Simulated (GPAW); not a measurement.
**BaO (Fm-3m): changed settings of a GW run in GPAW**

What do changed inputs do to GW on BaO (Fm-3m)?

Method: PBE and many-body steps on it, plane waves, in GPAW 26.7.0.

The database entry behind the starting cell differs from later determinations by our own check (about 0.7 % short), so it need not match the best structure at ambient conditions.

### Step 1. Starting point

The structure is cubic, space group Fm-3m (No. 225). The conventional cell has a = 5.500 Å, b = 5.500 Å, c = 5.500 Å, α = 90.00°, β = 90.00°, γ = 90.00°. Nearest to Ba lie 6 O at 2.75 Å. Nearest to O lie 6 Ba at 2.75 Å. Farther neighbours and most contacts between anions are not listed.

Structure file:

```cif
data_structure
_symmetry_space_group_name_H-M 'P 1'
_symmetry_Int_Tables_number 1
_cell_length_a 3.8891
_cell_length_b 3.8891
_cell_length_c 3.8891
_cell_angle_alpha 60.000
_cell_angle_beta 60.000
_cell_angle_gamma 60.000
_cell_volume 41.59
loop_
_atom_site_label
_atom_site_type_symbol
_atom_site_fract_x
_atom_site_fract_y
_atom_site_fract_z
_atom_site_occupancy
Ba1 Ba 0.00000 0.00000 0.00000 1
O2 O 0.50000 0.50000 0.50000 1
```

The cell and positions come from the Crystallography Open Database and are kept as given unless a step says otherwise. Spin-orbit coupling is left out unless a step names it.

### Step 2. Base

This step: GPAW 26.7.0; G0W0 on PBE, plane waves, PAW.

G0W0 replaces the xc potential by the self-energy, built once from these orbitals. Only a window of levels is corrected, while the sums run over the empty bands that the input names.

Contents of run.py:

```python
import json
import numpy as np
from gpaw.mpi import world
from gpaw.response.g0w0 import G0W0

gw = G0W0('full.gpw',
    filename='gw',
    kpts=[0, 5],
    bands=(6, 10),
    ecut=75,
    nbands=61,
    integrate_gamma='WS',
    ppa=True)
gw.calculate()
res = {mode: {k: v for k, v in r.items() if k != 'sigma_eskwn'}
       for mode, r in gw.all_results.items()}

if world.rank == 0:
    with open('result.json', 'w') as f:
        json.dump(res, f, default=lambda x: x.tolist())
```

Started as:

```console
mpirun -n 4 gpaw python run.py
```

Numbers of over 12 decimals in the logs are rounded to 6 here.

The log of the run:

```text
Using integrator: PointIntegrator
FrequencyGridDescriptor(from 0.000+0.000j to 0.000+27.211j eV, 2 points)
Nonperiodic BCs:  [False False False]
Using integrator: PointIntegrator
FrequencyGridDescriptor(from 0.000+0.000j to 0.000+27.211j eV, 2 points)
Nonperiodic BCs:  [False False False]
  ___  _ _ _
 |   || | | |
 | | || | | |
 |__ ||_____|
 |___|

BZ k-points: Symmetries present (total): 48

  [... matrices ...]
64 k-points: 4 x 4 x 4 Monkhorst-Pack grid + [1/8,1/8,1/8]
8 k-points in the irreducible part of the Brillouin zone
       k-points in crystal coordinates                weights
   0:     0.00000000    0.00000000    0.00000000          1/64
   1:     0.25000000    0.25000000    0.00000000          6/64
   2:     0.25000000    0.25000000    0.25000000          8/64
   3:     0.50000000    0.25000000   -0.25000000          6/64
   4:     0.50000000    0.25000000    0.25000000         12/64
   5:     0.50000000    0.50000000    0.00000000          3/64
   6:     0.50000000    0.50000000    0.25000000         24/64
   7:     0.50000000    0.50000000    0.50000000          4/64

Distributing spins, k-points and bands (1 x 2 x 4) over 4 processes
Number of blocks: 1

Quasi particle states:
k-points (IBZ indices): [0, 5]
Band range: (6, 10)
  [... matrices ...]
Computational parameters:
Plane wave cut-off: 75 eV
Number of bands: 61
Coulomb cutoff: None
Broadening: 0.1 eV

fxc modes: GW
Kernel: RPA
Using Godby-Needs plasmon-pole approximation:
  Fitting energy: i*E0, E0 = 1.000 Hartree
Summing all q:

Calculating screened Coulomb potential
No Coulomb truncation
FrequencyGridDescriptor(from 0.000+0.000j to 0.000+27.211j eV, 2 points)
Removing empty qpoint cache files...

Calculating chi0 body with:
    Ground state adapter containing:
    Number of spins: 1
    Number of kpoints: 64
    Number of irreducible kpoints: 8
    Number of completely occupied states: 8
    Number of partially occupied states: 8
    Occupied states memory: 1.6875 M / cpu

    Linear response parametrization:
    q_c: [0.0, 0.0, 0.0]
    Number of frequency points: 2
    Planewave cutoff: 75.0
    Number of bands: 61
    Number of planewaves: 59
    Broadening (eta): 1e-06
    comm.size: 4
    kncomm.size: 4
    blockcomm.size: 1

    Memory estimate of potentially large arrays:
        chi0_wGG: 0.106232 M / cpu
Integrating chi0 body.

Symmetries of q_c:
    Direct symmetries (Uq -> q): 48
    Indirect symmetries (TUq -> q): 0
In total 48 allowed symmetries.

  [... matrices ...]
8 groups of equivalent kpoints. 87.5% reduction.

Integral kind: response function
Integrating chi0 head and wings.

Symmetries of q_c:
    Direct symmetries (Uq -> q): 48
    Indirect symmetries (TUq -> q): 0
In total 48 allowed symmetries.

  [... matrices ...]
8 groups of equivalent kpoints. 87.5% reduction.

Integral kind: response function wings

Calculating chi0 body with:
    Ground state adapter containing:
    Number of spins: 1
    Number of kpoints: 64
    Number of irreducible kpoints: 8
    Number of completely occupied states: 8
    Number of partially occupied states: 8
    Occupied states memory: 1.6875 M / cpu

    Linear response parametrization:
[... the further q-points ...]

Results:
f:      Occupation numbers
eps:     KS-eigenvalues [eV]
vxc:     KS vxc [eV]
exx:     Exact exchange [eV]
sigma:   Self-energies [eV]
dsigma:  Self-energy derivatives
Z:       Renormalization factors
qp:      QP-energies [eV]

k-point 0 (0): (0.000, 0.000, 0.000)                GW
band       f     eps     vxc     exx   sigma  dsigma       Z      qp
                                                                   GW
   6   1.000   6.953 -19.347 -24.478   4.533  -0.302   0.768   6.494
   7   1.000   6.953 -19.347 -24.478   4.534  -0.302   0.768   6.495
   8   0.000  11.041 -11.006  -6.686  -3.718  -0.179   0.848  11.550
   9   0.000  12.069 -11.272  -6.271  -3.897  -0.180   0.848  13.005

k-point 1 (5): (0.500, 0.500, 0.000)                GW
band       f     eps     vxc     exx   sigma  dsigma       Z      qp
                                                                   GW
   6   1.000   7.178 -19.801 -24.765   4.425  -0.296   0.772   6.761
   7   1.000   7.385 -20.198 -24.989   4.285  -0.287   0.777   6.992
   8   0.000   9.306  -9.633  -5.387  -3.612  -0.175   0.851   9.845
   9   0.000  13.458 -13.593  -8.478  -3.792  -0.186   0.843  14.573
```

Wall time 12 s (4 MPI ranks of Arm Neoverse V2, shared host); peak memory 1.1 GiB; 47 s of CPU time.

This step gave:

```yaml
g0w0_gap_on_the_points_computed: 2.853 eV
least_direct_g0w0_gap_on_the_computed_points: 2.853 eV
z_at_the_valence_top: 0.7771
z_at_the_conduction_bottom: 0.8513
starting_gap_on_the_mesh: 1.921 eV
k_of_the_valence_top: 0.5, 0.5, 0
k_of_the_conduction_bottom: 0.5, 0.5, 0
```

The gap on the mesh goes from 1.92 eV to 2.85 eV, a correction of +0.93 eV.

### Step 3. Fit frequency of the plasmon pole

run.py: that of step 2 with these lines changed.

```diff
@@ -9,6 +9,7 @@
     bands=(6, 10),
-    ecut=75,
-    nbands=61,
+    ecut=100,
+    nbands=94,
     integrate_gamma='WS',
-    ppa=True)
+    ppa=True,
+    E0=10.0)
 gw.calculate()
```

Started as:

```console
mpirun -n 4 gpaw python run.py
```

The log of the run:

```text
Using integrator: PointIntegrator
FrequencyGridDescriptor(from 0.000+0.000j to 0.000+10.000j eV, 2 points)
Nonperiodic BCs:  [False False False]
Using integrator: PointIntegrator
FrequencyGridDescriptor(from 0.000+0.000j to 0.000+10.000j eV, 2 points)
Nonperiodic BCs:  [False False False]
  ___  _ _ _
 |   || | | |
 | | || | | |
 |__ ||_____|
 |___|

BZ k-points: Symmetries present (total): 48

  [... matrices ...]
64 k-points: 4 x 4 x 4 Monkhorst-Pack grid + [1/8,1/8,1/8]
8 k-points in the irreducible part of the Brillouin zone
       k-points in crystal coordinates                weights
   0:     0.00000000    0.00000000    0.00000000          1/64
   1:     0.25000000    0.25000000    0.00000000          6/64
   2:     0.25000000    0.25000000    0.25000000          8/64
[...]
6:     0.50000000    0.50000000    0.25000000         24/64
   7:     0.50000000    0.50000000    0.50000000          4/64

Distributing spins, k-points and bands (1 x 2 x 4) over 4 processes
Number of blocks: 1

Quasi particle states:
k-points (IBZ indices): [0, 5]
Band range: (6, 10)
  [... matrices ...]
Computational parameters:
Plane wave cut-off: 100 eV
Number of bands: 94
Coulomb cutoff: None
Broadening: 0.1 eV

fxc modes: GW
Kernel: RPA
Using Godby-Needs plasmon-pole approximation:
  Fitting energy: i*E0, E0 = 0.367 Hartree
Summing all q:

Calculating screened Coulomb potential
No Coulomb truncation
FrequencyGridDescriptor(from 0.000+0.000j to 0.000+10.000j eV, 2 points)
Removing empty qpoint cache files...

Calculating chi0 body with:
    Ground state adapter containing:
    Number of spins: 1
    Number of kpoints: 64
    Number of irreducible kpoints: 8
    Number of completely occupied states: 8
    Number of partially occupied states: 8
[...]
Number of frequency points: 2
    Planewave cutoff: 100.0
    Number of bands: 94
    Number of planewaves: 113
    Broadening (eta): 1e-06
    comm.size: 4
    kncomm.size: 4
    blockcomm.size: 1

    Memory estimate of potentially large arrays:
        chi0_wGG: 0.389679 M / cpu
Integrating chi0 body.

Symmetries of q_c:
    Direct symmetries (Uq -> q): 48
    Indirect symmetries (TUq -> q): 0
In total 48 allowed symmetries.

  [... matrices ...]
8 groups of equivalent kpoints. 87.5% reduction.

Integral kind: response function
Integrating chi0 head and wings.

Symmetries of q_c:
    Direct symmetries (Uq -> q): 48
    Indirect symmetries (TUq -> q): 0
In total 48 allowed symmetries.

  [... matrices ...]
8 groups of equivalent kpoints. 87.5% reduction.

Integral kind: response function wings

Calculating chi0 body with:
    Ground state adapter containing:
    Number of spins: 1
    Number of kpoints: 64
    Number of irreducible kpoints: 8
    Number of completely occupied states: 8
    Number of partially occupied states: 8
    Occupied states memory: 1.6875 M / cpu

    Linear response parametrization:
[... the further q-points ...]

Results:
f:      Occupation numbers
eps:     KS-eigenvalues [eV]
vxc:     KS vxc [eV]
exx:     Exact exchange [eV]
sigma:   Self-energies [eV]
dsigma:  Self-energy derivatives
Z:       Renormalization factors
qp:      QP-energies [eV]

k-point 0 (0): (0.000, 0.000, 0.000)                GW
band       f     eps     vxc     exx   sigma  dsigma       Z      qp
                                                                   GW
   6   1.000   6.953 -19.347 -24.478   4.472  -0.364   0.733   6.470
   7   1.000   6.953 -19.347 -24.478   4.472  -0.364   0.733   6.470
   8   0.000  11.041 -11.006  -6.686  -3.603  -0.214   0.824  11.631
[...]
k-point 1 (5): (0.500, 0.500, 0.000)                GW
band       f     eps     vxc     exx   sigma  dsigma       Z      qp
                                                                   GW
[...]
8   0.000   9.306  -9.633  -5.387  -3.515  -0.207   0.828   9.911
   9   0.000  13.458 -13.593  -8.478  -3.800  -0.220   0.820  14.536
```

The job ended after 17 s (4 MPI ranks; peak memory 1.2 GiB; 68 s of CPU time).

Numbers from this step:

- G0W0 gap on the points computed: 2.974 eV
- least direct G0W0 gap on the computed points: 2.974 eV
- Z at the valence top: 0.7452
- Z at the conduction bottom: 0.8283
- starting gap on the mesh: 1.921 eV
- k of the valence top: 0.5, 0.5, 0
- k of the conduction bottom: 0.5, 0.5, 0

Against G0W0 in GPAW (4×4×4 mesh, 61 bands, screening to 75 eV, Godby-Needs plasmon pole), the gap moves by +0.121 eV.

### Step 4. Response cutoff of 2 eV

run.py: that of step 3 with these lines changed.

```diff
@@ -9,7 +9,6 @@
     bands=(6, 10),
-    ecut=100,
-    nbands=94,
+    ecut=2,
+    nbands=28,
     integrate_gamma='WS',
-    ppa=True,
-    E0=10.0)
+    ppa=True)
 gw.calculate()
```

Started as:

```console
mpirun -n 4 gpaw python run.py
```

The log of the run:

```text
Using integrator: PointIntegrator
FrequencyGridDescriptor(from 0.000+0.000j to 0.000+27.211j eV, 2 points)
Nonperiodic BCs:  [False False False]
Using integrator: PointIntegrator
FrequencyGridDescriptor(from 0.000+0.000j to 0.000+27.211j eV, 2 points)
Nonperiodic BCs:  [False False False]
  ___  _ _ _
 |   || | | |
 | | || | | |
 |__ ||_____|
 |___|

BZ k-points: Symmetries present (total): 48

  [... matrices ...]
64 k-points: 4 x 4 x 4 Monkhorst-Pack grid + [1/8,1/8,1/8]
8 k-points in the irreducible part of the Brillouin zone
       k-points in crystal coordinates                weights
   0:     0.00000000    0.00000000    0.00000000          1/64
   1:     0.25000000    0.25000000    0.00000000          6/64
   2:     0.25000000    0.25000000    0.25000000          8/64
[...]
6:     0.50000000    0.50000000    0.25000000         24/64
   7:     0.50000000    0.50000000    0.50000000          4/64

Distributing spins, k-points and bands (1 x 2 x 4) over 4 processes
Number of blocks: 1

Quasi particle states:
k-points (IBZ indices): [0, 5]
Band range: (6, 10)
  [... matrices ...]
Computational parameters:
Plane wave cut-off: 2 eV
Number of bands: 28
Coulomb cutoff: None
Broadening: 0.1 eV

fxc modes: GW
Kernel: RPA
Using Godby-Needs plasmon-pole approximation:
  Fitting energy: i*E0, E0 = 1.000 Hartree
Summing all q:

Calculating screened Coulomb potential
No Coulomb truncation
FrequencyGridDescriptor(from 0.000+0.000j to 0.000+27.211j eV, 2 points)
Removing empty qpoint cache files...

Calculating chi0 body with:
    Ground state adapter containing:
    Number of spins: 1
    Number of kpoints: 64
    Number of irreducible kpoints: 8
    Number of completely occupied states: 8
    Number of partially occupied states: 8
    Occupied states memory: 1.6875 M / cpu

    Linear response parametrization:
    q_c: [0.0, 0.0, 0.0]
    Number of frequency points: 2
    Planewave cutoff: 2.0
    Number of bands: 28
    Number of planewaves: 1
    Broadening (eta): 1e-06
    comm.size: 4
    kncomm.size: 4
    blockcomm.size: 1

    Memory estimate of potentially large arrays:
        chi0_wGG: 3.0517578125e-05 M / cpu
Integrating chi0 body.

Symmetries of q_c:
    Direct symmetries (Uq -> q): 48
    Indirect symmetries (TUq -> q): 0
In total 48 allowed symmetries.

  [... matrices ...]
8 groups of equivalent kpoints. 87.5% reduction.

Integral kind: response function
Integrating chi0 head and wings.

Symmetries of q_c:
    Direct symmetries (Uq -> q): 48
    Indirect symmetries (TUq -> q): 0
In total 48 allowed symmetries.

  [... matrices ...]
8 groups of equivalent kpoints. 87.5% reduction.

Integral kind: response function wings

Calculating chi0 body with:
    Ground state adapter containing:
    Number of spins: 1
    Number of kpoints: 64
    Number of irreducible kpoints: 8
    Number of completely occupied states: 8
    Number of partially occupied states: 8
    Occupied states memory: 1.6875 M / cpu

    Linear response parametrization:
    q_c: [0.25, 0.25, 0.0]
    Number of frequency points: 2
    Planewave cutoff: 2.0
    Number of bands: 28
    Number of planewaves: 1
    Broadening (eta): 1e-06
    comm.size: 4
    kncomm.size: 4
    blockcomm.size: 1

    Memory estimate of potentially large arrays:
        chi0_wGG: 3.0517578125e-05 M / cpu
Integrating chi0 body.

Symmetries of q_c:
    Direct symmetries (Uq -> q): 8
    Indirect symmetries (TUq -> q): 0
In total 8 allowed symmetries.

  [... matrices ...]
18 groups of equivalent kpoints. 71.875% reduction.

Integral kind: response function

[... 2 further calls ...]

--- the script ended with ---
ValueError: zero-size array to reduction operation maximum which has no identity
```

Elapsed: 14 s, on 4 MPI ranks; peak memory 0.94 GiB.

The run stopped with an error after 14 s.

The program's words: ValueError: zero-size array to reduction operation maximum which has no identity

The fault put into this input: response cutoff of 2 eV.

### Step 5. Side by side

Times are wall times on 4 MPI ranks of Arm Neoverse V2, shared host, good to a factor of about two.

```csv
run,mesh,bands,screening cutoff (eV),DFT gap (eV),gap on the mesh (eV),direct (eV),time
base,4×4×4,61,75,1.921,2.853,2.853,12 s
fit frequency of the plasmon pole,4×4×4,94,100,1.921,2.974,2.974,17 s
```

### Step 6. What came out

```yaml
base: 2.853 eV
fit_frequency_of_the_plasmon_pole: 2.974 eV
known_limits: not at the basis limit; no spin-orbit coupling; coarse k mesh
```

In words: Fit frequency of the plasmon pole: +0.121 eV against base (keys changed: ecut_chi, nbands and E0; the shift is their joint effect). Bands and cutoff are finite, so the gap is not at the basis limit. The miss can reach some tenths of an eV and take either sign; the mesh is an error of its own. These stock PAW sets were not made for GW. In the G0W0 runs levels were corrected at 2 k points alone, so a gap called «on the mesh» is the least over those, and an edge elsewhere would be missed. The 4×4×4 mesh is coarse for this cell, which bears on the long-range parts of exchange and screening. The many-body steps are scalar-relativistic: spin-orbit coupling is not in them.

[Paths, hosts, dates, memory and timing lines, banners, echoed tables and standing remarks are left out of the program output.]

[Logs are printed without paths, hosts, clocks, repeated set-up lines and the standing remarks that a program may print on its own settings, such as how far it seeks lower states.]

[Runs of the session that timed out or met a known fault of the program may be left out.]

[Hosts, paths, dates, database ids (printed as entryN), source tags and the programs' standing remarks are cut or masked in the printed files.]
